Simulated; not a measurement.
# Reading EPR parameters

A crystal has the composition MSnO3, where M is a 3d element. A calculation (PBE+U, spin-orbit coupling in second variation) gives:

| Item | Value |
| --- | --- |
| S | 5/2 |
| g, averaged over the cell's ions | 2.0019 (mean; the three values lie within 0.0002) |
| D, with anisotropic exchange | +0.0579 cm⁻¹ (+1.74 GHz) |
| moment in its sphere | 4.20 μB |

**Question.** Which ion is it, and why?

The crystal is MnSnO3, space group R-3. The spin sits on Mn, with 6 O at 2.13 to 2.30 Å round it. With the usual charges of the other elements M must be +2. The high-spin ion of that charge with S = 5/2 in this row is Mn²⁺ high-spin d⁵. Low-spin ions are left aside. The shift from the free-electron value is small, as for a half-filled shell without orbital momentum.

The run (SCF, magnetic anisotropy and fields at the nuclei, PBE+U, spin-polarised, MnSnO3, 10 atoms, k-mesh 4×4×4, cutoff 420 eV) took 3.3 min on 2 threads of Arm Neoverse N1, shared host.

[Hosts, paths, dates, database ids (printed as entryN), source tags and the programs' standing remarks are cut or masked in the printed files.]
